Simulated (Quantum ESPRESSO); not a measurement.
# NaI (Fm-3m): a volume series of phonon spectra, part 2 of 8

Aim: how the vibrations of NaI shift with volume, and the expansion that follows.

What experiment has found for this phase:
- volume expansion coefficient 135 1e-6/K near room temperature (given in “Descriptors for thermal expansion in solids”, 2017, arXiv:1701.03966)

Quantum ESPRESSO 7.5; DFT LDA, scalar-relativistic, plane waves, GBRV ultrasoft pseudopotentials.

So far. Step 2 (Probe on a coarse mesh): The start is under -1.6 GPa at this level and looks like an insulator or semiconductor on this mesh.

## (3) Relaxation

The vibrations must be taken about the equilibrium of this functional, not about the starting cell, so the structure is relaxed.

Input file relax.in:

```
&control
   calculation = 'vc-relax'
   prefix = 'x'
   outdir = './tmp'
   pseudo_dir = './pseudo'
   tprnfor = .true.
   tstress = .true.
   forc_conv_thr = 2.0d-05
   etot_conv_thr = 1.0d-07
   nstep = 40
/
&system
   ibrav = 0
   nat = 2
   ntyp = 2
   ecutwfc = 45.0
   ecutrho = 270.0
   occupations = 'fixed'
   nbnd = 10
/
&electrons
   conv_thr = 1.0d-11
   mixing_beta = 0.7
   electron_maxstep = 100
/
&ions
/
&cell
   press_conv_thr = 0.1
/
ATOMIC_SPECIES
 Na     22.9898  Na.upf
 I     126.9045  I.upf
CELL_PARAMETERS angstrom
     0.000000000    3.236400000    3.236400000
     3.236400000    0.000000000    3.236400000
     3.236400000    3.236400000    0.000000000
ATOMIC_POSITIONS crystal
 Na     0.000000000   0.000000000   0.000000000
 I      0.500000000   0.500000000   0.500000000
K_POINTS automatic
 6 6 6 0 0 0
```

Run with:

```bash
OMP_NUM_THREADS=1 mpirun -n 4 pw.x -nk 4 -in relax.in > relax.out
```

The program printed:

```text
[banner, memory and clock lines left out]
Program PWSCF v.7.5

     Message from routine setup:
     using ibrav=0 with symmetry is DISCOURAGED, use correct ibrav instead

     G-vector sticks info

     bravais-lattice index     =            0
     lattice parameter (alat)  =       8.6492  a.u.
     unit-cell volume          =     457.5233 (a.u.)^3
     number of atoms/cell      =            2
     number of atomic types    =            2
     number of electrons       =        16.00
     number of Kohn-Sham states=           10
     kinetic-energy cutoff     =      45.0000  Ry
     charge density cutoff     =     270.0000  Ry
     scf convergence threshold =      1.0E-11
     mixing beta               =       0.7000
     number of iterations used =            8  plain     mixing
     energy convergence thresh.=      1.0E-07
     force convergence thresh. =      2.0E-05
     press convergence thresh. =      1.0E-01
     Exchange-correlation= SLA  PZ   NOGX NOGC
                           (   1   1   0   0   0   0   0)
     nstep                     =           40

     celldm(1)=   8.649202  celldm(2)=   0.000000  celldm(3)=   0.000000
     celldm(4)=   0.000000  celldm(5)=   0.000000  celldm(6)=   0.000000

     crystal axes: (cart. coord. in units of alat)
               a(1) = (   0.000000   0.707107   0.707107 )
               a(2) = (   0.707107   0.000000   0.707107 )
               a(3) = (   0.707107   0.707107   0.000000 )

     reciprocal axes: (cart. coord. in units 2 pi/alat)
               b(1) = ( -0.707107  0.707107  0.707107 )
               b(2) = (  0.707107 -0.707107  0.707107 )
               b(3) = (  0.707107  0.707107 -0.707107 )

     PseudoPot. # 1 for Na read from file:
     ./pseudo/Na.upf
     Pseudo is Ultrasoft, Zval =  9.0
     Using radial grid of  819 points,  5 beta functions with:
                l(1) =   0
                l(2) =   0
                l(3) =   1
                l(4) =   1
                l(5) =   2
     Q(r) pseudized with  8 coefficients,  rinner =    1.250   1.250   1.250
                                                       1.250   1.250

     PseudoPot. # 2 for I  read from file:
     ./pseudo/I.upf
     Pseudo is Ultrasoft + core correction, Zval =  7.0
     Using radial grid of  893 points,  6 beta functions with:
                l(1) =   0
                l(2) =   0
                l(3) =   1
                l(4) =   1
                l(5) =   2
                l(6) =   2
     Q(r) pseudized with  8 coefficients,  rinner =    1.500   1.500   1.500
                                                       1.500   1.500

     atomic species   valence    mass     pseudopotential
     Na                9.00    22.98980     Na( 1.00)
     I                 7.00   126.90450     I ( 1.00)

     48 Sym. Ops., with inversion, found

   Cartesian axes

     site n.     atom                  positions (alat units)
         1        Na     tau(   1) = (   0.0000000   0.0000000   0.0000000  )
         2        I      tau(   2) = (   0.7071068   0.7071068   0.7071068  )

     number of k points=    16
                       cart. coord. in units 2pi/alat
        k(    1) = (   0.0000000   0.0000000   0.0000000), wk =   0.0092593
        k(    2) = (   0.1178511   0.1178511  -0.1178511), wk =   0.0740741
        k(    3) = (   0.2357023   0.2357023  -0.2357023), wk =   0.0740741
        k(    4) = (  -0.3535534  -0.3535534   0.3535534), wk =   0.0370370
        k(    5) = (   0.2357023   0.0000000  -0.0000000), wk =   0.0555556
        k(    6) = (   0.3535534   0.1178511  -0.1178511), wk =   0.2222222
        k(    7) = (  -0.2357023  -0.4714045   0.4714045), wk =   0.2222222
        k(    8) = (  -0.1178511  -0.3535534   0.3535534), wk =   0.2222222
        k(    9) = (   0.0000000  -0.2357023   0.2357023), wk =   0.1111111
        k(   10) = (   0.4714045   0.0000000  -0.0000000), wk =   0.0555556
        k(   11) = (  -0.1178511  -0.5892557   0.5892557), wk =   0.2222222
        k(   12) = (  -0.0000000  -0.4714045   0.4714045), wk =   0.1111111
        k(   13) = (  -0.7071068   0.0000000   0.0000000), wk =   0.0277778
        k(   14) = (  -0.2357023  -0.4714045   0.7071068), wk =   0.2222222
        k(   15) = (  -0.1178511  -0.3535534   0.5892557), wk =   0.2222222
        k(   16) = (  -0.7071068   0.2357023   0.0000000), wk =   0.1111111

     Dense  grid:    34327 G-vectors     FFT dimensions: (  45,  45,  45)

     Smooth grid:    18643 G-vectors     FFT dimensions: (  40,  40,  40)

     Check: negative core charge=   -0.000002

     Initial potential from superposition of free atoms

     starting charge      15.9944, renormalised to      16.0000
     Starting wfcs are    9 randomized atomic wfcs +    1 random wfcs

     per-process dynamical memory:    29.9 Mb

     Self-consistent Calculation

     iteration #  1     ecut=    45.00 Ry     beta= 0.70
     Davidson diagonalization with overlap
     ethr =  1.00E-02,  avg # of iterations =  4.8

     Threshold (ethr) on eigenvalues was too large:
     Diagonalizing with lowered threshold

     Davidson diagonalization with overlap
     ethr =  1.14E-04,  avg # of iterations =  3.6

     total energy              =    -160.00351963 Ry
     estimated scf accuracy    <       0.01688333 Ry

     iteration #  2     ecut=    45.00 Ry     beta= 0.70
     Davidson diagonalization with overlap
     ethr =  1.06E-04,  avg # of iterations =  2.4

     total energy              =    -160.00745770 Ry
     estimated scf accuracy    <       0.00217730 Ry

     iteration #  3     ecut=    45.00 Ry     beta= 0.70
     Davidson diagonalization with overlap
     ethr =  1.36E-05,  avg # of iterations =  2.9

     total energy              =    -160.00788467 Ry
     estimated scf accuracy    <       0.00006773 Ry

     iteration #  4     ecut=    45.00 Ry     beta= 0.70
     Davidson diagonalization with overlap
     ethr =  4.23E-07,  avg # of iterations =  4.8

     total energy              =    -160.00789414 Ry
     estimated scf accuracy    <       0.00000506 Ry

     iteration #  5     ecut=    45.00 Ry     beta= 0.70
     Davidson diagonalization with overlap
     ethr =  3.16E-08,  avg # of iterations =  2.6

     total energy              =    -160.00789521 Ry
     estimated scf accuracy    <       0.00000044 Ry

     iteration #  6     ecut=    45.00 Ry     beta= 0.70
     Davidson diagonalization with overlap
     ethr =  2.75E-09,  avg # of iterations =  3.6

     total energy              =    -160.00789546 Ry
     estimated scf accuracy    <       0.00000008 Ry

     iteration #  7     ecut=    45.00 Ry     beta= 0.70
[...]
b(1) = ( -0.730803  0.730803  0.730803 )
               b(2) = (  0.730803 -0.730803  0.730803 )
               b(3) = (  0.730803  0.730803 -0.730803 )

     PseudoPot. # 1 for Na read from file:
     ./pseudo/Na.upf
     Pseudo is Ultrasoft, Zval =  9.0
     Using radial grid of  819 points,  5 beta functions with:
                l(1) =   0
                l(2) =   0
                l(3) =   1
                l(4) =   1
                l(5) =   2
     Q(r) pseudized with  8 coefficients,  rinner =    1.250   1.250   1.250
[...]
PseudoPot. # 2 for I  read from file:
     ./pseudo/I.upf
     Pseudo is Ultrasoft + core correction, Zval =  7.0
     Using radial grid of  893 points,  6 beta functions with:
                l(1) =   0
                l(2) =   0
                l(3) =   1
                l(4) =   1
                l(5) =   2
                l(6) =   2
     Q(r) pseudized with  8 coefficients,  rinner =    1.500   1.500   1.500
[...]
atomic species   valence    mass     pseudopotential
     Na                9.00    22.98980     Na( 1.00)
     I                 7.00   126.90450     I ( 1.00)

     48 Sym. Ops., with inversion, found

   Cartesian axes

     site n.     atom                  positions (alat units)
         1        Na     tau(   1) = (   0.0000000   0.0000000  -0.0000000  )
         2        I      tau(   2) = (   0.6841789   0.6841789   0.6841789  )

     number of k points=    16
                       cart. coord. in units 2pi/alat
[...]
k(    9) = (   0.0000000  -0.2436010   0.2436010), wk =   0.1111111
        k(   10) = (   0.4872020   0.0000000  -0.0000000), wk =   0.0555556
        k(   11) = (  -0.1218005  -0.6090025   0.6090025), wk =   0.2222222
        k(   12) = (  -0.0000000  -0.4872020   0.4872020), wk =   0.1111111
        k(   13) = (  -0.7308030  -0.0000000   0.0000000), wk =   0.0277778
        k(   14) = (  -0.2436010  -0.4872020   0.7308030), wk =   0.2222222
        k(   15) = (  -0.1218005  -0.3654015   0.6090025), wk =   0.2222222
        k(   16) = (  -0.7308030   0.2436010   0.0000000), wk =   0.1111111

     Dense  grid:    30923 G-vectors     FFT dimensions: (  45,  45,  45)

     Smooth grid:    16865 G-vectors     FFT dimensions: (  36,  36,  36)

     Check: negative core charge=   -0.000002

     Initial potential from superposition of free atoms

     starting charge      15.9944, renormalised to      16.0000
     Starting wfcs are    9 randomized atomic wfcs +    1 random wfcs

     per-process dynamical memory:    52.0 Mb

     Self-consistent Calculation

[...]
c_bands:  1 eigenvalues not converged
     c_bands:  1 eigenvalues not converged
[...]
total energy              =    -160.01016379 Ry
[...]
iteration #  3     ecut=    45.00 Ry     beta= 0.70
     Davidson diagonalization with overlap
     ethr =  8.83E-06,  avg # of iterations =  2.0

     total energy              =    -160.01043124 Ry
     estimated scf accuracy    <       0.00005418 Ry

     iteration #  4     ecut=    45.00 Ry     beta= 0.70
     Davidson diagonalization with overlap
     ethr =  3.39E-07,  avg # of iterations =  1.2

     total energy              =    -160.01043389 Ry
     estimated scf accuracy    <       0.00000103 Ry

     iteration #  5     ecut=    45.00 Ry     beta= 0.70
     Davidson diagonalization with overlap
     ethr =  6.46E-09,  avg # of iterations =  3.3

     total energy              =    -160.01043437 Ry
     estimated scf accuracy    <       0.00000013 Ry

     iteration #  6     ecut=    45.00 Ry     beta= 0.70
     Davidson diagonalization with overlap
     ethr =  7.88E-10,  avg # of iterations =  3.5

     total energy              =    -160.01043443 Ry
     estimated scf accuracy    <       0.00000002 Ry

     iteration #  7     ecut=    45.00 Ry     beta= 0.70
     Davidson diagonalization with overlap
     ethr =  1.11E-10,  avg # of iterations =  2.8

     total energy              =    -160.01043444 Ry
     estimated scf accuracy    <          9.1E-10 Ry

     iteration #  8     ecut=    45.00 Ry     beta= 0.70
     Davidson diagonalization with overlap
     ethr =  5.69E-12,  avg # of iterations =  4.1

     total energy              =    -160.01043444 Ry
     estimated scf accuracy    <          7.9E-12 Ry

     iteration #  9     ecut=    45.00 Ry     beta= 0.70
     Davidson diagonalization with overlap
     ethr =  1.00E-13,  avg # of iterations =  4.1

     total energy              =    -160.01043444 Ry
     estimated scf accuracy    <          5.6E-13 Ry

     iteration # 10     ecut=    45.00 Ry     beta= 0.70
     Davidson diagonalization with overlap
     ethr =  1.00E-13,  avg # of iterations =  1.0

     End of self-consistent calculation

          k = 0.0000 0.0000 0.0000 (  2085 PWs)   bands (ev):

[...]
k = 0.1218 0.1218-0.1218 (  2112 PWs)   bands (ev):

[...]
k = 0.2436 0.2436-0.2436 (  2102 PWs)   bands (ev):

[...]
k =-0.3654-0.3654 0.3654 (  2120 PWs)   bands (ev):

[...]
k = 0.2436 0.0000-0.0000 (  2097 PWs)   bands (ev):

[...]
k = 0.3654 0.1218-0.1218 (  2106 PWs)   bands (ev):

[...]
k =-0.2436-0.4872 0.4872 (  2108 PWs)   bands (ev):

[...]
k =-0.1218-0.3654 0.3654 (  2110 PWs)   bands (ev):

[...]
k = 0.0000-0.2436 0.2436 (  2109 PWs)   bands (ev):

   -47.5160 -20.0249 -20.0219 -20.0204  -8.8778   0.7630   1.7026   2.1478
     7.7689   9.2953

          k = 0.4872 0.0000-0.0000 (  2108 PWs)   bands (ev):

   -47.5160 -20.0258 -20.0225 -20.0225  -8.7218   0.3620   1.5843   1.5843
     7.2762   7.8828

          k =-0.1218-0.6090 0.6090 (  2126 PWs)   bands (ev):

   -47.5159 -20.0268 -20.0237 -20.0226  -8.6163   0.1516   1.1085   1.5135
     7.1959   8.2570

          k =-0.0000-0.4872 0.4872 (  2121 PWs)   bands (ev):

   -47.5159 -20.0263 -20.0253 -20.0218  -8.6058   0.3915   0.5295   1.6747
     7.7027   9.5492

          k =-0.7308-0.0000 0.0000 (  2100 PWs)   bands (ev):

   -47.5159 -20.0273 -20.0232 -20.0232  -8.5904  -0.0021   1.3898   1.3898
     6.6259   7.4947

          k =-0.2436-0.4872 0.7308 (  2113 PWs)   bands (ev):

   -47.5159 -20.0266 -20.0235 -20.0217  -8.6769   0.2632   1.1676   1.6627
     8.2422   8.8780

          k =-0.1218-0.3654 0.6090 (  2122 PWs)   bands (ev):

   -47.5159 -20.0270 -20.0242 -20.0223  -8.6058   0.2126   0.8572   1.4943
     8.3021   8.8852

          k =-0.7308 0.2436 0.0000 (  2126 PWs)   bands (ev):

   -47.5159 -20.0263 -20.0243 -20.0235  -8.5805   0.2692   0.9416   1.2028
     7.6110   8.6090

     highest occupied, lowest unoccupied level (ev):     2.2977    5.9049

!    total energy              =    -160.01043444 Ry
     estimated scf accuracy    <          1.6E-14 Ry

     The total energy is the sum of the following terms:
     one-electron contribution =     -82.28483237 Ry
     hartree contribution      =      45.72213695 Ry
     xc contribution           =     -61.48527366 Ry
     ewald contribution        =     -61.96246536 Ry

     convergence has been achieved in  10 iterations

     Forces acting on atoms (cartesian axes, Ry/au):

     atom    1 type  1   force =     0.00000000   -0.00000000   -0.00000000
     atom    2 type  2   force =    -0.00000000    0.00000000    0.00000000

     Total force =     0.000000     Total SCF correction =     0.000000

     Computing stress (Cartesian axis) and pressure

          total   stress  (Ry/bohr**3)                   (kbar)     P=       -0.02
  -0.00000014  -0.00000000   0.00000000           -0.02       -0.00        0.00
  -0.00000000  -0.00000014  -0.00000000           -0.00       -0.02       -0.00
  -0.00000000  -0.00000000  -0.00000014           -0.00       -0.00       -0.02

     XML data file, charge density, pseudopotentials, collected wavefunctions
```

It took 37 s on 4 MPI ranks of Arm Neoverse N1, shared host.

The steps of the relaxation:

| step | energy less that of the first step (eV) | largest force (eV/Å) | volume (Å³) |
| --- | --- | --- | --- |
| 1 | 0.0000 | 0.0000 | 67.80 |
| 2 | -0.0056 | 0.0000 | 67.23 |
| 3 | -0.0129 | 0.0000 | 66.40 |
| 4 | -0.0224 | 0.0000 | 65.15 |
| 5 | -0.0320 | 0.0000 | 63.31 |
| 6 | -0.0354 | 0.0000 | 61.18 |
| 7 | -0.0354 | 0.0000 | 61.43 |
| 8 | -0.0354 | 0.0000 | 61.41 |
| 9 | -0.0345 | 0.0000 | 61.41 |

| conventional cell, symmetrised | before | after | change |
| --- | --- | --- | --- |
| a (Å) | 6.473 | 6.263 | -3.2 % |
| b (Å) | 6.473 | 6.263 | -3.2 % |
| c (Å) | 6.473 | 6.263 | -3.2 % |
| volume (Å³/atom) | 33.90 | 30.71 | -9.4 % |

The relaxed structure:

```
Na I
1.0
     0.00000    3.13146    3.13146
     3.13146    0.00000    3.13146
     3.13146    3.13146    0.00000
Na I
1 1
Direct
  0.00000 0.00000 0.00000
  0.50000 0.50000 0.50000
```

This step gave:

- volume per atom: 30.71 Å³
- pressure: -0.002 GPa
- gap on the k-mesh: 3.607 eV

After the last step pw.x solved the final cell once more on a basis chosen for it, which moves the energy without moving the atoms.

(Continued in part 3 of 8.)

[Logs are printed without paths, hosts, clocks, repeated set-up lines and the standing remarks that a program may print on its own settings, such as how far it seeks lower states.]

[Hosts, paths, dates, database ids (printed as entryN), source tags and the programs' standing remarks are cut or masked in the printed files.]

[A step with changed settings may run another functional than the one named; its input shows which.]

[Of the runs on displaced cells, only some may be shown.]
